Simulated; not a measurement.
# The self-interstitial O_i (4-fold void) in SnO2 (P4_2/mnm) at charge 0, part 2 of 2

How does the lattice of SnO2 (P4_2/mnm) respond to O_i (4-fold void) at charge 0, and which states lie at the filling edge? The model is a cell of 36 host atoms with 1 O put in.

Plane-wave PAW DFT, PBEsol; relaxation and single points of a defect supercell.

So far: The structure; Relaxing the atoms, PBEsol.

**2. Relaxing the atoms, PBEsol (continued)**

Level of this step: plane-wave PAW DFT, PBEsol; relaxation of all atoms of a defect supercell.

The steps of the relaxation:

```
step  energy less that of the first step (eV)  largest force component (eV/Å)
   1                                   0.0000                          5.1357
   2                                  -2.5704                          3.7659
   3                                  -3.7680                          1.8024
   4                                  -4.2547                          0.7862
   5                                  -4.5147                          0.4704
   6                                  -4.6557                          0.3731
   7                                  -4.7011                          0.4268
   8                                  -4.7997                          0.5336
   9                                  -4.7788                          1.5058
  10                                  -4.9102                          0.3934
  11                                  -4.9911                          0.5402
  12                                  -5.0818                          0.3816
  13                                  -5.0911                          0.1403
  14                                  -5.0877                          0.1635
  15                                  -5.0943                          0.0440
  16                                  -5.0944                          0.0094
```

Relaxation steps 9, 14 were tried and not accepted.

The atoms that moved most (Å, from the sites as typed, ahead of the random displacement, the mean shift of all atoms taken out):

```
atom      dx      dy      dz  length
 O37   0.918  -0.559  -0.336   1.126
 O33   0.306  -0.471  -0.427   0.706
 O31  -0.208  -0.132   0.058   0.253
 O17  -0.190  -0.136  -0.013   0.234
 O30   0.007   0.165   0.074   0.181
Sn26  -0.004   0.132   0.115   0.175
 O10  -0.089   0.104   0.050   0.145
Sn27  -0.111  -0.049   0.023   0.124
```

Final coordinates:

```xyz
37
Lattice="4.7684 4.7684 0.0000 -4.7684 4.7684 0.0000 0.0000 0.0000 9.6373" Properties=species:S:1:pos:R:3 pbc="T T T"
Sn   -2.3941    2.4398    1.6243
Sn    2.3406    2.4041    1.6240
Sn   -0.0128    0.0580    0.0218
Sn   -0.0678    4.8566    0.0249
O    -3.8311    3.9227    1.6273
O     0.8922    3.8777    1.5942
O    -0.9323    0.9819    1.6224
O    -0.9760    5.7031    1.6539
O     1.4229    1.5204    0.0352
O     1.3736    6.3352    0.0463
O    -1.4712    3.3302   -0.0065
O     3.3439    3.3210    0.0869
Sn   -2.4368    2.4001    4.8343
Sn    2.4581    2.4526    4.7425
Sn   -0.0059    0.0555    3.2282
Sn    0.0254    4.7640    3.2239
O    -4.0325    3.7114    4.8019
O     0.9306    3.8398    4.8519
O    -0.9623    0.9298    4.8534
O    -0.8319    5.7542    4.7820
O     1.4358    1.5111    3.2150
O     1.4846    6.2250    3.2019
O    -1.4839    3.3428    3.2562
O     3.2779    3.3908    3.1588
Sn   -2.4334    2.3970    8.0529
Sn    2.3824    2.5182    8.1433
Sn   -0.1092   -0.0462    6.4446
Sn   -0.0421    4.7935    6.4433
O    -3.8883    3.8865    8.0353
O     0.9330    4.0121    8.1021
O    -1.1297    0.7946    8.0861
O    -1.0098    5.7472    8.0373
O     1.7684    0.9919    5.9945
O     1.4143    6.2624    6.4436
O    -1.4981    3.3278    6.4435
O     3.2218    3.2752    6.4463
O     0.9199    1.8281    6.8883
```

The largest force component ends at 0.0094 eV/Å, within the tolerance of 0.02 eV/Å. The energy fell by 5.09 eV, counted from the randomly displaced start.

Neighbours of O37 at the end:

```
atom  distance (Å)
 O33         1.489
Sn26         2.047
Sn27         2.184
 O30         2.499
 O31         2.589
Sn14         2.713
 O36         2.755
  O9         2.846
 O18         2.863
 O35         2.880
```

Among the atoms that came to bonding distance: O33–O37 1.49 Å (from 1.91).

**3. Single point**

This run also reports how far each state near the gap is spread.

Contents of q0.point/input.yaml:

```yaml
crystal:
  checkpoint: "../q0.relax.run"
  host: checkpoint
basis:
  ecutwfc: 420
  xc_grid: 2
hamiltonian:
  xc: pbesol
kpoints:
  mp_grid: { grid: [1, 1, 1], shift: [0.25, 0.25, 0.25] }
scf:
  occupations: { method: fixed }
  max_iter: 60
output:
  forces: true
  eigenvalues: true
  charged_corrections:
    epsilon: [4.59, 4.59, 4.9]
    static_epsilon: [13.49, 13.49, 10.42]
    defect_position: [0.25, 0.25, 0.75]
  eigenstates: { localisation: true }
  populations: true
  band_densities: [{ bands: [v1, v1] }, { bands: [c1, c1] }]
  write_density: true
  write_potential: true
  volumetric_format: npy
checkpoint:
  read: "../q0.relax.run"
  write: "../q0.point.run"
  compress: false
  write_wavefunctions: false
  write_every: 100000
```

Run with:

```console
$ dft run input.yaml --threads 2 --pin off --max-ram 3768MiB --backend cpu --events-out ev --progress --plain --runs-dir out
```

Numbers of over 12 decimals in the logs are rounded to 6 here.

What it wrote:

```text
[...]
crystal.checkpoint: the structure is that of <dir>, a `relax` run, at its step 16: its result, under pbesol at a charge of 0 e; 37 atoms read, 0 with a starting moment; crystal.structure_sha256 for this input is
[...]
Crystal: 37 atoms, lattice volume = 438.258 Å³
Basis set: ecut = 420 eV, 8561 PW (Γ), exchange–correlation on 96×96×144 points (8 copies of the dense FFT grid, shifted against one another)
Bands: 196, of which v1, the nominal top of the filled ones, is band 159 counted from 1 (158 counted from 0)
Symmetry: 1 space group operations
[...]
k-points: 1
[...]
Stability of the state it starts from, as read at its close in the unpolarized treatment: not read negative (Ritz values of 1 − χ₀K, real part plus size of imaginary part, from 1.0 to 1.1, by its mixing steps under no symmetry)
[...]
SCF iter   1: F=—  HF=-85414.408977 eV  |F-HF|=—  |Δ(HF+E_count)|=         —  Δρ=2.61e-6  dr2=2.85e-8  ethr=2.84e-11  ⟨swp⟩=3.0  Hψ=484  notcnv=0
[...]
SCF iter   2: F=-85414.408977 eV  HF=-85414.408977 eV  |F-HF|=9.50e-9  |Δ(HF+E_count)|=   1.10e-8  Δρ=1.46e-6  dr2=1.04e-8  ethr=8.97e-12  ⟨swp⟩=8.0  Hψ=1071  notcnv=0
SCF 1 converged in 2 iterations: F = -85414.408977 eV  dr2 = 1.04e-8
[...]
SCF converged after 2 iterations
Free energy (F): -85414.408977 eV
[...]
Internal energy: -85414.408977 eV  (E = F + TS)
E sigma→0 (E₀):  -85414.408977 eV
Fermi energy:    9.285786 eV
[...]
--- Forces (eV/Å), atoms counted from 1 ---
  atom   1  Sn     0.00135164    -0.00186508     0.00324218
  atom   2  Sn     0.00033670     0.00027422     0.00384326
  [... 15 atoms left out ...]
  atom  18  O      0.00134273     0.00283108    -0.00036574
  [... 6 atoms left out ...]
  atom  25  Sn    -0.00190750     0.00260779    -0.00108654
  atom  26  Sn     0.00132012     0.00076817    -0.00051653
  atom  27  Sn     0.00387989    -0.00585249    -0.00333497
  atom  28  Sn     0.00046868    -0.00017282    -0.00420635
  [... 1 atom left out ...]
  atom  30  O      0.00346008     0.00180812     0.00050114
  atom  31  O     -0.00133103     0.00176526     0.00023114
  [... 1 atom left out ...]
  atom  33  O      0.00945320     0.00254626    -0.00446793
  [... 1 atom left out ...]
  atom  35  O      0.00002770     0.00007086     0.00229676
  [... 1 atom left out ...]
  atom  37  O     -0.00377875    -0.00530108     0.00062931
  max |Σ_I F_I| component: 4.65e-5 eV/Å
--- Band table (eV) ---
[...]
--- Löwdin populations: 37 sites ---
  site symbol       q [e]
     0     Sn     12.3004
     1     Sn     12.2853
  [... 15 atoms left out ...]
    17      O      6.7809
  [... 6 atoms left out ...]
    24     Sn     12.3046
    25     Sn     12.2798
    26     Sn     12.2803
    27     Sn     12.3029
  [... 1 atom left out ...]
    29      O      6.7813
    30      O      6.7766
  [... 1 atom left out ...]
    32      O      6.4219
  [... 1 atom left out ...]
    34      O      6.7722
  [... 1 atom left out ...]
    36      O      6.4191
  spilling = 0.005212 (of n_electrons = 318.000000)
--- Band densities, each state counted as filled ---
  window                                       electrons  max residual (eV)  cut levels
  bands: [v1, v1]                               2.000000             1.7e-9           0
  bands: [c1, c1]                               2.000000             3.0e-5           0
```

It took 6 s on 2 threads of Arm Neoverse V2, shared host; peak memory 0.7 GiB.

States next to the filling edge at the first k-point, on the run's own zero (eigenstates.tsv). The participation number counts the atoms that a state is spread over, of 37; bands count from 0.

```
spin  band  energy (eV)  occupation  participation  largest share on  share
both   153        8.572        2.00           18.7                O6   0.12
both   154        8.623        2.00           17.2               O31   0.12
both   155        8.745        2.00           16.2               O34   0.12
both   156        8.940        2.00           19.2               O20   0.10
both   157        9.185        2.00            7.1               O37   0.24
both   158        9.286        2.00            4.4               O33   0.35
both   159       11.852        0.00           36.1              Sn27   0.04
both   160       13.296        0.00           36.0               Sn3   0.04
both   161       13.673        0.00           24.6              Sn27   0.09
both   162       13.837        0.00           27.0              Sn25   0.07
both   163       14.027        0.00            4.0               O33   0.35
```

Under PBEsol at one point at (¼, ¼, ¼), the highest filled state is spread over 4 of 37 atoms, and the lowest empty one, 2.57 eV above it, is spread over 36 of 37 atoms.

Valence electrons by atom (Löwdin), nearest atoms first, with the excess over far atoms of the same element, which can also hold differences between inequivalent host sites (the log counts sites from 0):

```
atom  distance from the centre (Å)  electrons  excess
 O37                          1.13      6.419  -0.364
 O35                          1.94      6.772  -0.011
 O30                          2.07      6.781  -0.002
 O31                          2.13      6.777  -0.006
Sn28                          2.53     12.303   0.007
Sn26                          2.56     12.280  -0.016
Sn27                          2.56     12.280  -0.015
 O33                          2.57      6.422  -0.361
```

Smooth density of the highest filled band in the bc plane at fractional x = 0.250, through the centre, with atoms of O within 0.45 Å of it.

Ten steps, logarithmic in the rise over the least value, from '_' (0.00 × 1e-1 Å⁻³) to '@' (7.49 × 1e-1 Å⁻³), each cell a mean:
```
::..________________________________::
..__________________________________..
______________________________________
::::::______________________________..
++++==..____________________________::
##%%**::..__________________________--
**%%%%##==..__..--::..::..__..::==--::
::++@@%%++::__::========::__::++####--
==--++++--..__::--------..__::++%%%%##
##::......______..__....____..--==%%@@
++--____________________________--**##
--..____________________________..--==
..________________________________....
______________________________________
::..________________________________..
::..________________________________..
--::________________________________::
::..________________________________..
..____________________________________
______________________________________
______________________________________
....________________________________..
--::________________________________::
::..________________________________..
```
Columns run along b (6.7 Å), rows up along c (9.6 Å). Atoms in or near the plane, at fractional coordinates: O at (0.01, 0.00), O at (0.50, 0.00), O at (0.01, 0.33), O at (0.51, 0.34), O at (0.92, 0.62), O at (0.51, 0.67), O at (0.10, 0.71).

Smooth density of the lowest empty band in the bc plane at fractional x = 0.250, through the centre, with atoms of O within 0.45 Å of it.

Ten even steps from '_' (0.01 × 1e-2 Å⁻³) to '@' (4.62 × 1e-2 Å⁻³), each cell a mean:
```
==________________..::..____________==
______________________________________
______________________________________
______________________________________
______________________________________
__==++..______________________________
..****..__________--==..______________
____..____________**@@::__________....
__________________..::..__________::==
__________________________________::==
__________________________________..__
______________________________________
______________________________________
______________________________________
__________________::==..______________
++________________==%%::__________..++
++..________________..____________..++
______________________________________
______________________________________
______________________________________
______________________________________
______________________________________
__________________::--..______________
++________________++@@::__________..++
```
Columns run along b (6.7 Å), rows up along c (9.6 Å). Atoms in or near the plane, at fractional coordinates: O at (0.01, 0.00), O at (0.50, 0.00), O at (0.01, 0.33), O at (0.51, 0.34), O at (0.92, 0.62), O at (0.51, 0.67), O at (0.10, 0.71).

Electrostatic potential energy in the bc plane at fractional x = 0.250, through the centre, with atoms of O within 0.45 Å of it. With pseudopotentials it is smooth inside the atoms' cores, unlike the true potential.

Values in eV, 13 rows by 16 columns, each cell a mean:
```
 -6   6  14  16  16  16  13  -2  -8   6  15  16  16  16  14   3
 13  14  15  15  16  15  14  13  13  14  15  16  16  16  15  14
 12   6   8  14  15  15  14  13  13  14  15  16  16  16  15  14
-10 -24 -20   7  15  16  14   1  -6   7  15  16  16  15  12   9
 -3  -2   5  15  16  16  13  -9 -18   0  14  16  15   2 -21 -22
 10  14  15  16  16  16  15  13  12  13  15  15  15   8  -6  -5
 14  14  15  16  16  16  14  13  13  14  15  15  16  15  14  14
  7  12  15  16  16  16  14   9   4  11  15  16  16  15  14  10
-23  -4  14  16  16  16  12 -15 -24  -4  14  16  16  15  12 -12
  5  11  15  16  16  15  14   9   6  12  15  16  16  16  14   9
 13  13  15  16  16  15  14  13  13  13  15  16  16  15  14  13
 11  13  15  16  16  16  15  13  12  13  15  16  16  16  14  13
-18  -2  14  16  16  16  12  -9 -17   1  14  16  16  15  13  -7
```
Columns run along b (6.7 Å; values clipped at the 3rd and 97th percentile), rows up along c (9.6 Å). Atoms in or near the plane, at fractional coordinates: O at (0.01, 0.00), O at (0.50, 0.00), O at (0.01, 0.33), O at (0.51, 0.34), O at (0.92, 0.62), O at (0.51, 0.67), O at (0.10, 0.71).

From the caveats of place-levels on the PBEsol run of this state at one point at (¼, ¼, ¼), each cut to its opening words:

- charge 0: its alignment with the host at atomic sites is doubtful: a part of the defect, O at [0.2894, 0.9186, 0.6220], stands 2.57 Å off the defect's place or the [...]
- charge 0: the far atoms show a dipole or second moment of the defect's charge, for which the correction takes or leaves out 0.231 eV: further moments aren't read, and [...]
- charge 0: its displacements don't fall off away from the defect: farther atoms stand 0.038 Å off the host's places

**4. What came out**

```
charge                                                                 : 0
total moment                                                           : none, the run has no spin polarisation
energy gained in the first finished relaxation of this state as set up : 5.09 eV, from the start as set up
largest displacement from the places given at the start                : 1.13 Å
neighbours of O37                                                      : O 1.49, Sn 2.05, Sn 2.18, O 2.50, O 2.59, Sn 2.71, O 2.75 Å
highest filled state at the first k-point                              : spread over 4 of 37 atoms
lowest empty state at the first k-point                                : 2.57 eV above it, spread over 36 of 37 atoms
```

What this shows: At charge 0 the cell relaxes by 5.09 eV from its start (a figure that depends in part on that start) in its first finished relaxation; after the last one (PBEsol) atoms stand up to 1.13 Å from the places given at the start; at the first k-point the highest filled state is spread over 4 of 37 atoms and the lowest empty one lies 2.57 eV above it. place-levels (PBEsol) holds charge 0 at 0 μB (lowest) and 2 μB (1.55 eV over the lowest), and puts (+1/0) at -0.44 eV (with band filling) and (0/−1) at 2.04 eV (with band filling) (no change of the lowest state) above the valence top, with a gap of 0.92 eV. The energy fell by 5.094 eV from the randomly displaced start; against the sites as typed, O37 ends farthest off, by 1.13 Å, once the mean shift is taken out. O37 ends 1.13 Å from where it was put, so the defect's name tells the start alone. Limits: one k-point off the zone centre stands for the whole zone; the images are only 6.7 Å apart; PBEsol makes the gap too small and tends to spread out bound carriers; spin–orbit coupling, which can matter with heavy atoms, is left out.

[Logs are printed without paths, hosts, clocks, repeated set-up lines and the standing remarks that a program may print on its own settings, such as how far it seeks lower states.]

[Hosts, paths, dates, database ids (printed as entryN), source tags and the programs' standing remarks are cut or masked in the printed files.]

[A defect's name tells the site on which it was built; relaxed atoms can leave that site.]

[For some hosts the program warned that the k-mesh of the response run may be too coarse for force constants and the static dielectric constant; such warnings are not shown here.]
